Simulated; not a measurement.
# Effective band structure of Sr2CaWO6, part 2 of 3

Wanted: the spectral function A(k,E) of Sr2CaWO6 along the parent's path.

DFT, LDA, plane-wave PAW, default files, scalar-relativistic (the session's first sound run).

So far: Starting point; Effective bands.

### Step 2. Effective bands (continued)

Maxima picked by a test of local sharpness, so broad peaks and shoulders can be missing; peaks within 0.45 eV of a curve's cut are left out. Valence peaks, by row:

| photon energy (eV) | binding energy (eV) | height (% of the maximum within 13 eV) | main shell | its share (%) |
| --- | --- | --- | --- | --- |
| 21.2 | 3.988 | 100 | O 2p | 59.76 |
| 21.2 | 2.288 | 64.35 | O 2p | 96.41 |
| 21.2 | 1.588 | 60.86 | O 2p | 96.12 |
| 21.2 | 0.9382 | 75.45 | O 2p | 97.06 |
| 60 | 18.34 | 19.04 | O 2s | 53.21 |
| 60 | 16.79 | 12.45 | O 2s | 85.4 |
| 60 | 15.84 | 36.04 | O 2s | 74.56 |
| 60 | 14.94 | 32.58 | O 2s | 79.27 |
| 60 | 3.988 | 100 | O 2p | 78.18 |
| 60 | 2.288 | 82.46 | O 2p | 98.43 |
| 60 | 1.588 | 77.67 | O 2p | 98.54 |
| 60 | 0.9382 | 96.78 | O 2p | 99 |
| 250 | 18.34 | 434.7 | Ca 3p | 84.7 |
| 250 | 16.79 | 88.18 | O 2s | 74.69 |
| 250 | 15.79 | 264.5 | O 2s | 60.87 |
| 250 | 14.94 | 246.6 | O 2s | 64.89 |
| 250 | 3.988 | 94.21 | O 2p | 84.53 |
| 250 | 2.288 | 87.29 | O 2p | 94.72 |
| 250 | 1.588 | 81.45 | O 2p | 95.71 |
| 250 | 0.9382 | 100 | O 2p | 97.59 |
| 1487 | 18.34 | 226.5 | Ca 3p | 80.39 |
| 1487 | 16.79 | 68.24 | O 2s | 56.97 |
| 1487 | 15.44 | 363.7 | Sr 4p | 86.23 |
| 1487 | 14.99 | 283.3 | Sr 4p | 65.05 |
| 1487 | 3.988 | 100 | W 5d | 86.61 |
| 1487 | 2.288 | 9.673 | O 2p | 57.87 |
| 1487 | 1.588 | 8.596 | O 2p | 61.41 |
| 1487 | 0.9882 | 9.407 | O 2p | 69.6 |
| 5415 | 18.34 | 93.57 | Ca 3p | 65 |
| 5415 | 16.79 | 53.14 | O 2s | 47.88 |
| 5415 | 15.44 | 319.2 | Sr 4p | 89.61 |
| 5415 | 3.988 | 100 | W 5d | 92.63 |
| 5415 | 2.288 | 4.863 | W 5d | 22.42 |
| 5415 | 1.538 | 4.166 | W 5d | 27.91 |

The intensity has structure finer than the step of the table below, so its rows give means over 1 eV, whole bins alone (the curve runs from -19.9 to 1.39 eV). Peaks (eV: height): W L-beta5 -4.0: 100.0; O K -4.0: 78.8, -2.3: 82.1, -0.9: 99.0; O K, E along x -4.0: 76.9, -2.3: 81.8, -0.9: 96.1; O K, E along y -4.0: 79.5, -2.3: 81.7, -0.9: 101; O K, E along z -4.0: 80.0, -2.2: 83.1, -1.0: 101.

Shapes are the site's partial DOS without matrix elements, which overweights lines from ligand s bands. Table of intensity by emission energy less the core level's binding energy, zero at the valence-band maximum; means over each step; values in % of the unpolarised maximum:

| emission energy less the core level's binding energy (eV) | W L-beta5 | O K | O K, E along x | O K, E along y | O K, E along z |
| --- | --- | --- | --- | --- | --- |
| -19 | 12.4 | 0.141 | 0.140 | 0.146 | 0.136 |
| -18 | 16.8 | 0.617 | 0.615 | 0.612 | 0.623 |
| -17 | 21.8 | 0.329 | 0.312 | 0.332 | 0.343 |
| -16 | 24.7 | 0.786 | 0.763 | 0.786 | 0.810 |
| -15 | 23.1 | 0.651 | 0.640 | 0.661 | 0.651 |
| -14 | 19.2 | 0.0780 | 0.0768 | 0.0772 | 0.0801 |
| -13 | 16.3 | 0.0642 | 0.0641 | 0.0643 | 0.0644 |
| -12 | 15.2 | 0.0732 | 0.0731 | 0.0733 | 0.0732 |
| -11 | 15.8 | 0.0894 | 0.0894 | 0.0895 | 0.0893 |
| -10 | 18.2 | 0.114 | 0.114 | 0.115 | 0.114 |
| -9 | 22.7 | 0.154 | 0.154 | 0.154 | 0.154 |
| -8 | 30.4 | 0.222 | 0.222 | 0.222 | 0.221 |
| -7 | 43.2 | 0.356 | 0.356 | 0.357 | 0.355 |
| -6 | 62.9 | 0.716 | 0.716 | 0.721 | 0.711 |
| -5 | 86.7 | 4.85 | 4.81 | 5.03 | 4.71 |
| -4 | 98.7 | 56.5 | 56.8 | 56.3 | 56.3 |
| -3 | 86.4 | 19.8 | 20.2 | 19.8 | 19.3 |
| -2 | 63.1 | 63.5 | 62.8 | 63.3 | 64.5 |
| -1 | 43.6 | 83.9 | 82.1 | 85.0 | 84.6 |
| 0 | 30.4 | 26.4 | 28.4 | 25.4 | 25.4 |

Valence density in the bc plane at fractional x = 0.000, with atoms of W and Sr and Ca and O within 0.2 Å of it. It is the smooth field of the valence electrons, not physical close to the nuclei.

Ten even steps from '_' (0.0 e/Å³) to '@' (6.7 e/Å³), each cell a mean:
```
**==..__::--::____..==%%**::____..----..__::++
....________________..::::__________________..
______________________________________________
______________________________________________
______________________________________________
__________....____________________..__________
________..----::______________..::--::..______
______..--------..____________::--::--::______
________--------..____________::--::--::______
________..----::______________..::--::..______
__________....____________________..__________
______________________________________________
______________________________________________
==::____..--::________....______..--::..__..--
##**::..++@@**..____--**++::____--%%##--..--##
****::..++@@##::__..++@@%%--____--@@%%--..==##
```
Columns run along b (8.4 Å), rows up along c (6.0 Å). Atoms in or near the plane, at fractional coordinates: W at (0.00, 0.03), Sr at (0.75, 0.48), Sr at (0.25, 0.48), Ca at (0.50, 0.00), O at (0.77, 0.04), O at (0.23, 0.04).

ELF in the bc plane at fractional x = 0.000, with atoms of W and Sr and Ca and O within 0.2 Å of it. It is the smooth field of the valence electrons, not physical close to the nuclei.

Ten even steps from '_' (0.01) to '@' (0.85), each cell a mean:
```
####--++@@@@@@##..++@@@@@@@@::==@@@@@@%%--++%%
==::..--**%%%%==__::##@@%%++..::**%%##++....--
....__..::----..____..::::______::----........
....________________________________________..
________..::::..________________::--::________
______::**@@@@##--__________..++%%@@%%==______
____..**@@@@@@@@##..________==@@@@@@@@@@--____
____::%%@@==::%%@@--________**@@**..##@@++____
____..##@@==::%%@@--________**@@**..##@@==____
______==@@@@@@@@##..________--@@@@@@@@##::____
______..==####++::____________==####**::______
....____........________________......____....
::....::++**++--..____..______::==**++==......
##++::++%%@@@@##::..++##**--__++@@@@@@##----**
==##==**%%++%%@@::==@@@@@@##::++@@**##%%==****
..##++**%%==%%%%::**@@@@@@@@--++@@****%%==##==
```
Columns run along b (8.4 Å), rows up along c (6.0 Å). Atoms in or near the plane, at fractional coordinates: W at (0.00, 0.03), Sr at (0.75, 0.48), Sr at (0.25, 0.48), Ca at (0.50, 0.00), O at (0.77, 0.04), O at (0.23, 0.04).

Electrostatic potential energy in the bc plane at fractional x = 0.000, with atoms of W and Sr and Ca and O within 0.2 Å of it. With pseudopotentials it is smooth inside the atoms' cores, unlike the true potential.

Ten even steps from '0' (-92 eV) to '9' (13 eV), each cell a mean:
```
35798789985346999779864
67899999997678999999987
99999999999999999999999
99999999999999999999999
99999999999999999999999
99998778999999988789999
99986225899999973247999
99983001799999850006899
99983001799999850006899
99986325899999974247999
99998878999999998789999
99999999999999999999999
88999999999999999999998
56898789998788999779975
24686458986457997557853
23686458974236897457852
```
Columns run along b (8.4 Å; values clipped at the 3rd and 97th percentile), rows up along c (6.0 Å). Atoms in or near the plane, at fractional coordinates: W at (0.00, 0.03), Sr at (0.75, 0.48), Sr at (0.25, 0.48), Ca at (0.50, 0.00), O at (0.77, 0.04), O at (0.23, 0.04).

Recipe: projected DOS times atomic cross section and asymmetry factor (linear light, 0° from the polarisation), occupied states only, Fermi edge at 300 K, a Lorentzian width of 0.05 eV growing by 0 eV per eV of binding energy, and a resolution of 0.3 eV. Curves are cut 10 eV under the photon energy, above any shell that the free atom's threshold puts out of reach, or at the lower edge of the window: 11.2 eV at 21.2 eV, 19.9 eV at 60 eV, 19.9 eV at 250 eV, 19.9 eV at 1486.7 eV and 19.9 eV at 5414.7 eV. A star in tables and legends marks shells that hold the states left over by the projection (1.4 % of the filled ones), a stand-in for orbitals that the files don't project on. Matrix elements of the solid and inelastic losses aren't modelled, nor non-dipole terms, which matter above 3 keV.

Share of each shell in the spectrum's area (%), by photon energy:

| shell | 21.2 eV | 60 eV | 250 eV | 1486.7 eV | 5414.7 eV |
| --- | --- | --- | --- | --- | --- |
| Ca 3p | 0.0 | 1.0 | 20.8 | 13.1 | 5.6 |
| O 2s | 0.0 | 14.9 | 34.6 | 25.9 | 21.8 |
| O 2p | 85.1 | 75.2 | 28.7 | 2.5 | 0.4 |
| Sr 4p | 0.0 | 3.0 | 14.9 | 46.5 | 54.5 |
| W 5d | 13.0 | 5.3 | 0.2 | 11.1 | 15.2 |

At this level the gap is 2.52 eV on the path.

Wall times in the study that this comes from, which may hold more runs than are used here (Sr2CaWO6, 20 atoms, k-mesh 4×4×4, cutoff 420 eV), all on 4 threads of Intel Xeon Platinum 8375C at 2.90GHz (Ice Lake), shared host:

| run | level | dense mesh | wall time |
| --- | --- | --- | --- |
| SCF, states at listed k-points, bands and DOS | LDA | 6×4×6 | 1.7 min |
| SCF and states at listed k-points | LDA, spin-orbit | – | 6.8 min |

[end of part 2 of 3]

[Logs are printed without paths, hosts, clocks, repeated set-up lines and the standing remarks that a program may print on its own settings, such as how far it seeks lower states.]

[Hosts, paths, dates, database ids (printed as entryN), source tags and the programs' standing remarks are cut or masked in the printed files.]

[Maps of the electrostatic potential energy from the program leave out the sawtooth potential of an applied field or a dipole correction, so their vacuum need not be flat; work functions include it.]
